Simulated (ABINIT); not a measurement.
# Ranks, solvers and switches in ABINIT: BaHI (P4/nmm)

Which options change the time, and which the result? The test case is BaHI (P4/nmm).

Main program and level: ABINIT 10.8.3; LDA and many-body steps on it, plane waves.

**1. The starting structure**

It takes space group P4/nmm (No. 129, tetragonal). The conventional cell has a = 4.828 Å, b = 4.828 Å, c = 7.867 Å, α = 90.00°, β = 90.00°, γ = 90.00°. Ba has 4 H at 2.84 Å and 6 I at 3.56 to 4.01 Å nearest. H has 4 Ba at 2.84 Å nearest. Nearest to I lie 4 H at 3.49 Å and 6 Ba at 3.56 to 4.01 Å. Farther neighbours and most contacts between anions are not listed.

Coordinates:

```cif
data_structure
_symmetry_space_group_name_H-M 'P4/nmm:1'
_symmetry_Int_Tables_number 129
_cell_length_a 4.8280
_cell_length_b 4.8280
_cell_length_c 7.8670
_cell_angle_alpha 90.000
_cell_angle_beta 90.000
_cell_angle_gamma 90.000
_cell_volume 183.38
loop_
_atom_site_label
_atom_site_type_symbol
_atom_site_symmetry_multiplicity
_atom_site_Wyckoff_symbol
_atom_site_fract_x
_atom_site_fract_y
_atom_site_fract_z
_atom_site_occupancy
Ba1 Ba 2 c 0.00000 0.50000 0.19000 1
H1 H 2 a 0.00000 0.00000 0.00000 1
I1 I 2 c 0.00000 0.50000 0.68000 1
```

The cell and positions come from the Crystallography Open Database and are kept as given unless a step says otherwise. Spin-orbit coupling is left out unless a step names it.

**2. Base**

This step: ABINIT 10.8.3; G0W0 on LDA, plane waves, norm-conserving pseudopotentials.

The self-energy is evaluated for the states that the input lists, and the levels follow from it, in one-shot runs by the linearised quasiparticle equation.

Input file run.abi:

```
acell 3*1.0 Angstrom
rprim 
  4.828000000000 0.000000000000 0.000000000000
  0.000000000000 4.828000000000 0.000000000000
  0.000000000000 0.000000000000 7.867000000000
ntypat 3
znucl 56 1 53
natom 6
typat 1 1 2 2 3 3
xred 
  0.000000000000 0.500000000000 0.190000000000
  0.500000000000 0.000000000000 0.810000000000
  0.000000000000 0.000000000000 0.000000000000
  0.500000000000 0.500000000000 0.000000000000
  0.000000000000 0.500000000000 0.680000000000
  0.500000000000 0.000000000000 0.320000000000
pp_dirpath "pseudos"
pseudos "Ba.upf, H.upf, I.upf"
ecut 31
ngkpt 2 2 1
nshiftk 1
shiftk 0 0 0
kptopt 1
chksymbreak 0
istwfk *1
occopt 1
irdwfk 1
optdriver 4
nband 156
gwcalctyp 0
ecutsigx 31
symsigma 1
nkptgw 2
kptgw 
  0.5000000000 0.0000000000 0.0000000000
  0.0000000000 0.0000000000 0.0000000000
bdgw 
  17 20
  17 21
ecuteps 4.5
irdscr 1
ppmodel 1
indata_prefix "in"
outdata_prefix "out"
tmpdata_prefix "tmp"
```

Started as:

```sh
$ OMP_NUM_THREADS=1 mpirun -n 56 abinit run.abi > log
```

Log:

```text
.Version 10.8.3 of ABINIT. v10.8.2 released Aug 2026.

 Symmetries : space group P4/n m m (#129); Bravais tP (primitive tetrag.)
[... echo of the input left out ...]
== DATASET  1 ==================================================================
-   mpi_nproc: 56, omp_nthreads: 1 (-1 if OMP is not activated)

--- !DatasetInfo
iteration_state: {dtset: 1, }
dimensions: {natom: 6, nkpt: 3, mband: 156, nsppol: 1, nspinor: 1, nspden: 1, mpw: 10257, }
cutoff_energies: {ecut:  31.0, pawecutdg:  -1.0, }
electrons: {nelect:   3.60000000E+01, charge:   0.00000000E+00, occopt:   1.00000000E+00, tsmear:   1.00000000E-02, }

 SIGMA: Calculation of the GW corrections

 Based on a program developped by R.W. Godby, V. Olevano, G. Onida, and L. Reining.
 Incorporated in ABINIT by V. Olevano, G.-M. Rignanese, and M. Torrent.
.Using double precision arithmetic ; gwpc =  8

[... cell and pseudopotentials left out ...]
--------------------------------------------------------------------------------

 ==== K-mesh for the wavefunctions ====
 Number of points in the irreducible wedge :     3
[... list of points left out ...]
 Together with 16 symmetry operations and time-reversal symmetry
 yields     4 points in the full Brillouin Zone.

 ==== Q-mesh for screening function ====
 Number of points in the irreducible wedge :     3
[... list of points left out ...]
 Together with 16 symmetry operations and time-reversal symmetry
 yields     4 points in the full Brillouin Zone.

 vcoul_init : cutoff-mode = AUXILIARY_FUNCTION
 q-points for optical limit:   1
     1)      0.000010    0.000020    0.000030
 setmesh: FFT mesh size selected  =    48x   48x   75
          total number of points  =       172800

 Number of electrons calculated from density =   36.0000; Expected =   36.0000
 average of density, n =  0.029091
 r_s =    2.0170
 omega_plasma =   16.4527 [eV]

 === KS Band Gaps ===
  >>>> For spin  1
   Minimum direct gap =   3.5628 [eV], located at k-point      :   0.0000  0.0000  0.0000
   Fundamental gap    =   2.9617 [eV], Top of valence bands at :   0.5000  0.0000  0.0000
                                       Bottom of conduction at :   0.0000  0.0000  0.0000
 SIGMA fundamental parameters:
 PLASMON POLE MODEL  1
 number of plane-waves for SigmaX                10257
 number of plane-waves for SigmaC and W            563
 number of plane-waves for wavefunctions         10257
 number of bands                                   156
 number of independent spin polarizations            1
 number of spinorial components                      1
 number of k-points in IBZ                           3
 number of q-points in IBZ                           3
 number of symmetry operations                      16
 number of k-points in BZ                            4
 number of q-points in BZ                            4
 number of frequencies for dSigma/dE                 9
 frequency step for dSigma/dE [eV]                0.25
 number of omega for Sigma on real axis              0
 max omega for Sigma on real axis  [eV]           0.00
 zcut for avoiding poles [eV]                     0.10

 EPSILON^-1 parameters (SCR file):
 dimension of the eps^-1 matrix on file            563
 dimension of the eps^-1 matrix used               563
 number of plane-waves for wavefunctions         10257
 number of bands                                   156
 number of q-points in IBZ                           3
 number of frequencies                               2
 number of real frequencies                          1
 number of imag frequencies                          1

 matrix elements of self-energy operator (all in [eV])

 Perturbative Calculation

--- !SelfEnergy_ee
iteration_state: {dtset: 1, }
kpoint     : [   0.500,    0.000,    0.000, ]
spin       : 1
KS_gap     :    3.743
QP_gap     :    5.339
Delta_QP_KS:    1.597
data: !SigmaeeData |
     Band     E0 <VxcDFT>   SigX SigC(E0)      Z dSigC/dE  Sig(E)    E-E0       E
       17   2.578 -10.660 -13.525   2.037   0.774  -0.291 -11.301  -0.641   1.937
       18   2.578 -10.660 -13.525   2.037   0.774  -0.291 -11.301  -0.641   1.937
       19   6.321  -8.821  -3.983  -3.659   0.810  -0.234  -7.865   0.956   7.276
[...]
--- !SelfEnergy_ee
iteration_state: {dtset: 1, }
kpoint     : [   0.000,    0.000,    0.000, ]
spin       : 1
KS_gap     :    3.563
QP_gap     :    5.051
Delta_QP_KS:    1.488
data: !SigmaeeData |
     Band     E0 <VxcDFT>   SigX SigC(E0)      Z dSigC/dE  Sig(E)    E-E0       E
[...]
20   6.384  -9.014  -4.318  -3.558   0.811  -0.234  -8.092   0.922   7.306
       21   6.384  -9.014  -4.318  -3.558   0.811  -0.234  -8.092   0.922   7.306

== END DATASET(S) ==============================================================
================================================================================

 -outvars: echo values of variables after computation  --------
           etotal      0.0000000000E+00
            nband         156
             nkpt           3
          spgroup         129
 [... the other variables as echoed above ...]

 Calculation completed.
```

Wall time 8.9 s (56 MPI ranks of Arm Neoverse N1, host not shared); peak memory 9.8 GiB; 8.1 min of CPU time.

Numbers from this step:

| Property | Result |
| --- | --- |
| G0W0 gap on the points computed | 4.471 eV |
| starting gap on the mesh | 2.962 eV |
| k of the valence top | 0.5, 0, 0 |
| k of the conduction bottom | 0, 0, 0 |
| Z at the valence top | 0.774 |
| Z at the conduction bottom | 0.814 |
| least direct G0W0 gap on the computed points | 5.051 eV |

The gap on the mesh goes from 2.96 eV to 4.47 eV, a correction of +1.51 eV.

**3. Ranks (16 × 1)**

run.abi is that of step 2.

Started as:

```sh
$ OMP_NUM_THREADS=1 mpirun -n 16 abinit run.abi > log
```

Log:

```text
.Version 10.8.3 of ABINIT. v10.8.2 released Aug 2026.

 Symmetries : space group P4/n m m (#129); Bravais tP (primitive tetrag.)
[... echo of the input left out ...]
== DATASET  1 ==================================================================
-   mpi_nproc: 16, omp_nthreads: 1 (-1 if OMP is not activated)

--- !DatasetInfo
iteration_state: {dtset: 1, }
dimensions: {natom: 6, nkpt: 3, mband: 156, nsppol: 1, nspinor: 1, nspden: 1, mpw: 10257, }
cutoff_energies: {ecut:  31.0, pawecutdg:  -1.0, }
[...]
Band     E0 <VxcDFT>   SigX SigC(E0)      Z dSigC/dE  Sig(E)    E-E0       E
[...]
20   6.384  -9.014  -4.318  -3.558   0.811  -0.234  -8.092   0.922   7.306
       21   6.384  -9.014  -4.318  -3.558   0.811  -0.234  -8.092   0.922   7.306

== END DATASET(S) ==============================================================
================================================================================

 -outvars: echo values of variables after computation  --------
           etotal      0.0000000000E+00
            nband         156
             nkpt           3
          spgroup         129
 [... the other variables as echoed above ...]

 Calculation completed.
```

The job ended after 13 s (16 MPI ranks; peak memory 3.3 GiB).

This step gave:

```yaml
g0w0_gap_on_the_points_computed: 4.471 eV
starting_gap_on_the_mesh: 2.962 eV
k_of_the_valence_top: 0.5, 0, 0
k_of_the_conduction_bottom: 0, 0, 0
least_direct_g0w0_gap_on_the_computed_points: 5.051 eV
```

Against G0W0 in ABINIT (2×2×1 mesh, 156 bands, screening to 122.5 eV, Godby-Needs plasmon pole), the gap moves by +0.000 eV.

**4. Ranks (8 × 1)**

run.abi is that of step 3.

Started as:

```sh
$ OMP_NUM_THREADS=1 mpirun -n 8 abinit run.abi > log
```

Log:

```text
.Version 10.8.3 of ABINIT. v10.8.2 released Aug 2026.

 Symmetries : space group P4/n m m (#129); Bravais tP (primitive tetrag.)
[... echo of the input left out ...]
== DATASET  1 ==================================================================
-   mpi_nproc: 8, omp_nthreads: 1 (-1 if OMP is not activated)

--- !DatasetInfo
iteration_state: {dtset: 1, }
dimensions: {natom: 6, nkpt: 3, mband: 156, nsppol: 1, nspinor: 1, nspden: 1, mpw: 10257, }
cutoff_energies: {ecut:  31.0, pawecutdg:  -1.0, }
[...]
Band     E0 <VxcDFT>   SigX SigC(E0)      Z dSigC/dE  Sig(E)    E-E0       E
[...]
20   6.384  -9.014  -4.318  -3.558   0.811  -0.234  -8.092   0.922   7.306
       21   6.384  -9.014  -4.318  -3.558   0.811  -0.234  -8.092   0.922   7.306

== END DATASET(S) ==============================================================
================================================================================

 -outvars: echo values of variables after computation  --------
           etotal      0.0000000000E+00
            nband         156
             nkpt           3
          spgroup         129
 [... the other variables as echoed above ...]

 Calculation completed.
```

Run time: 21 s. Hardware: 8 MPI ranks; peak memory 1.8 GiB; 2.8 min of CPU time.

Numbers from this step:

```
G0W0 gap on the points computed              : 4.471 eV
starting gap on the mesh                     : 2.962 eV
k of the valence top                         : 0.5, 0, 0
k of the conduction bottom                   : 0, 0, 0
least direct G0W0 gap on the computed points : 5.051 eV
```

Against G0W0 in ABINIT (2×2×1 mesh, 156 bands, screening to 122.5 eV, Godby-Needs plasmon pole), the gap moves by +0.000 eV.

**5. Ranks (4 × 1)**

run.abi is that of step 4.

Started as:

```sh
$ OMP_NUM_THREADS=1 mpirun -n 4 abinit run.abi > log
```

Log:

```text
.Version 10.8.3 of ABINIT. v10.8.2 released Aug 2026.

 Symmetries : space group P4/n m m (#129); Bravais tP (primitive tetrag.)
[... echo of the input left out ...]
== DATASET  1 ==================================================================
-   mpi_nproc: 4, omp_nthreads: 1 (-1 if OMP is not activated)

--- !DatasetInfo
iteration_state: {dtset: 1, }
dimensions: {natom: 6, nkpt: 3, mband: 156, nsppol: 1, nspinor: 1, nspden: 1, mpw: 10257, }
cutoff_energies: {ecut:  31.0, pawecutdg:  -1.0, }
[...]
Band     E0 <VxcDFT>   SigX SigC(E0)      Z dSigC/dE  Sig(E)    E-E0       E
[...]
20   6.384  -9.014  -4.318  -3.558   0.811  -0.234  -8.092   0.922   7.306
       21   6.384  -9.014  -4.318  -3.558   0.811  -0.234  -8.092   0.922   7.306

== END DATASET(S) ==============================================================
================================================================================

 -outvars: echo values of variables after computation  --------
           etotal      0.0000000000E+00
            nband         156
             nkpt           3
          spgroup         129
 [... the other variables as echoed above ...]

 Calculation completed.
```

It took 36 s on 4 MPI ranks; peak memory 1.1 GiB.

Numbers from this step:

```yaml
g0w0_gap_on_the_points_computed: 4.471 eV
starting_gap_on_the_mesh: 2.962 eV
k_of_the_valence_top: 0.5, 0, 0
k_of_the_conduction_bottom: 0, 0, 0
least_direct_g0w0_gap_on_the_computed_points: 5.051 eV
```

Against G0W0 in ABINIT (2×2×1 mesh, 156 bands, screening to 122.5 eV, Godby-Needs plasmon pole), the gap moves by +0.000 eV.

**6. Ranks (2 × 1)**

run.abi is that of step 5.

Started as:

```sh
$ OMP_NUM_THREADS=1 mpirun -n 2 abinit run.abi > log
```

Log:

```text
.Version 10.8.3 of ABINIT. v10.8.2 released Aug 2026.

 Symmetries : space group P4/n m m (#129); Bravais tP (primitive tetrag.)
[... echo of the input left out ...]
== DATASET  1 ==================================================================
-   mpi_nproc: 2, omp_nthreads: 1 (-1 if OMP is not activated)

--- !DatasetInfo
iteration_state: {dtset: 1, }
dimensions: {natom: 6, nkpt: 3, mband: 156, nsppol: 1, nspinor: 1, nspden: 1, mpw: 10257, }
cutoff_energies: {ecut:  31.0, pawecutdg:  -1.0, }
[...]
Band     E0 <VxcDFT>   SigX SigC(E0)      Z dSigC/dE  Sig(E)    E-E0       E
[...]
20   6.384  -9.014  -4.318  -3.558   0.811  -0.234  -8.092   0.922   7.306
       21   6.384  -9.014  -4.318  -3.558   0.811  -0.234  -8.092   0.922   7.306

== END DATASET(S) ==============================================================
================================================================================

 -outvars: echo values of variables after computation  --------
           etotal      0.0000000000E+00
            nband         156
             nkpt           3
          spgroup         129
 [... the other variables as echoed above ...]

 Calculation completed.
```

Wall time 68 s (2 MPI ranks); peak memory 0.81 GiB; 2.2 min of CPU time.

Numbers from this step:

```yaml
g0w0_gap_on_the_points_computed: 4.471 eV
starting_gap_on_the_mesh: 2.962 eV
k_of_the_valence_top: 0.5, 0, 0
k_of_the_conduction_bottom: 0, 0, 0
least_direct_g0w0_gap_on_the_computed_points: 5.051 eV
```

Against G0W0 in ABINIT (2×2×1 mesh, 156 bands, screening to 122.5 eV, Godby-Needs plasmon pole), the gap moves by +0.000 eV.

**7. Ranks (1 × 1)**

run.abi is that of step 6.

Started as:

```sh
$ OMP_NUM_THREADS=1 abinit run.abi > log
```

Log:

```text
.Version 10.8.3 of ABINIT. v10.8.2 released Aug 2026.

 Symmetries : space group P4/n m m (#129); Bravais tP (primitive tetrag.)
[... echo of the input left out ...]
== DATASET  1 ==================================================================
-   mpi_nproc: 1, omp_nthreads: 1 (-1 if OMP is not activated)

--- !DatasetInfo
iteration_state: {dtset: 1, }
dimensions: {natom: 6, nkpt: 3, mband: 156, nsppol: 1, nspinor: 1, nspden: 1, mpw: 10257, }
cutoff_energies: {ecut:  31.0, pawecutdg:  -1.0, }
[...]
Band     E0 <VxcDFT>   SigX SigC(E0)      Z dSigC/dE  Sig(E)    E-E0       E
[...]
20   6.384  -9.014  -4.318  -3.558   0.811  -0.234  -8.092   0.922   7.306
       21   6.384  -9.014  -4.318  -3.558   0.811  -0.234  -8.092   0.922   7.306

== END DATASET(S) ==============================================================
================================================================================

 -outvars: echo values of variables after computation  --------
           etotal      0.0000000000E+00
            nband         156
             nkpt           3
          spgroup         129
 [... the other variables as echoed above ...]

 Calculation completed.
```

Elapsed: 2.2 min, on 1 MPI rank; peak memory 0.63 GiB.

This step gave:

| Property | Result |
| --- | --- |
| G0W0 gap on the points computed | 4.471 eV |
| starting gap on the mesh | 2.962 eV |
| k of the valence top | 0.5, 0, 0 |
| k of the conduction bottom | 0, 0, 0 |
| least direct G0W0 gap on the computed points | 5.051 eV |

Against G0W0 in ABINIT (2×2×1 mesh, 156 bands, screening to 122.5 eV, Godby-Needs plasmon pole), the gap moves by +0.000 eV.

**8. Threads in place of ranks (14 × 4)**

run.abi is that of step 7.

Started as:

```sh
$ OMP_NUM_THREADS=4 mpirun -n 14 abinit run.abi > log
```

Log:

```text
.Version 10.8.3 of ABINIT. v10.8.2 released Aug 2026.

 Symmetries : space group P4/n m m (#129); Bravais tP (primitive tetrag.)
[... echo of the input left out ...]
== DATASET  1 ==================================================================
-   mpi_nproc: 14, omp_nthreads: 4 (-1 if OMP is not activated)

--- !DatasetInfo
iteration_state: {dtset: 1, }
dimensions: {natom: 6, nkpt: 3, mband: 156, nsppol: 1, nspinor: 1, nspden: 1, mpw: 10257, }
cutoff_energies: {ecut:  31.0, pawecutdg:  -1.0, }
[...]
Band     E0 <VxcDFT>   SigX SigC(E0)      Z dSigC/dE  Sig(E)    E-E0       E
[...]
20   6.384  -9.014  -4.318  -3.558   0.811  -0.234  -8.092   0.922   7.306
       21   6.384  -9.014  -4.318  -3.558   0.811  -0.234  -8.092   0.922   7.306

== END DATASET(S) ==============================================================
================================================================================

 -outvars: echo values of variables after computation  --------
           etotal      0.0000000000E+00
            nband         156
             nkpt           3
          spgroup         129
 [... the other variables as echoed above ...]

 Calculation completed.
```

Run time: 8.8 s. Hardware: 14 MPI ranks; peak memory 2.8 GiB; 3.4 min of CPU time.

This step gave:

| Quantity | Value |
| --- | --- |
| G0W0 gap on the points computed | 4.471 eV |
| starting gap on the mesh | 2.962 eV |
| k of the valence top | 0.5, 0, 0 |
| k of the conduction bottom | 0, 0, 0 |
| least direct G0W0 gap on the computed points | 5.051 eV |

Against G0W0 in ABINIT (2×2×1 mesh, 156 bands, screening to 122.5 eV, Godby-Needs plasmon pole), the gap moves by +0.000 eV.

**9. No symmetry**

run.abi, as its differences from that of step 8:

```diff
@@ -31,3 +31,3 @@
 ecutsigx 31
-symsigma 1
+symsigma 0
 nkptgw 2
```

Started as:

```sh
$ OMP_NUM_THREADS=1 mpirun -n 56 abinit run.abi > log
```

Log:

```text
.Version 10.8.3 of ABINIT. v10.8.2 released Aug 2026.

 Symmetries : space group P4/n m m (#129); Bravais tP (primitive tetrag.)
[... echo of the input left out ...]
== DATASET  1 ==================================================================
-   mpi_nproc: 56, omp_nthreads: 1 (-1 if OMP is not activated)

--- !DatasetInfo
iteration_state: {dtset: 1, }
dimensions: {natom: 6, nkpt: 3, mband: 156, nsppol: 1, nspinor: 1, nspden: 1, mpw: 10257, }
cutoff_energies: {ecut:  31.0, pawecutdg:  -1.0, }
[...]
Band     E0 <VxcDFT>   SigX SigC(E0)      Z dSigC/dE  Sig(E)    E-E0       E
[...]
20   6.384  -9.014  -4.318  -3.558   0.811  -0.234  -8.092   0.922   7.306
       21   6.384  -9.014  -4.318  -3.558   0.811  -0.234  -8.092   0.922   7.306

== END DATASET(S) ==============================================================
================================================================================

 -outvars: echo values of variables after computation  --------
           etotal      0.0000000000E+00
            nband         156
             nkpt           3
          spgroup         129
 [... the other variables as echoed above ...]

 Calculation completed.
```

Wall time 9.3 s (56 MPI ranks); peak memory 9.8 GiB.

This step gave:

```yaml
g0w0_gap_on_the_points_computed: 4.471 eV
starting_gap_on_the_mesh: 2.962 eV
k_of_the_valence_top: 0.5, 0, 0
k_of_the_conduction_bottom: 0, 0, 0
least_direct_g0w0_gap_on_the_computed_points: 5.051 eV
```

Against G0W0 in ABINIT (2×2×1 mesh, 156 bands, screening to 122.5 eV, Godby-Needs plasmon pole), the gap moves by +0.000 eV.

(Part 1 of 2 ends here.)

[Paths, hosts, dates, memory and timing lines, banners, echoed tables and standing remarks are left out of the program output.]

[Logs are printed without paths, hosts, clocks, repeated set-up lines and the standing remarks that a program may print on its own settings, such as how far it seeks lower states.]

[Runs of the session that timed out or met a known fault of the program may be left out.]

[Hosts, paths, dates, database ids (printed as entryN), source tags and the programs' standing remarks are cut or masked in the printed files.]

[G0W0 gaps are taken among the corrected bands and points alone; a level outside them can change the order at an edge.]

[Where the unnamed code stands beside ABINIT at settings called matched, ABINIT's density can come from a denser mesh and the files from another edition; pairs whose starting gaps differed by over 0.03 eV were left out, so agreement reads better than it is.]
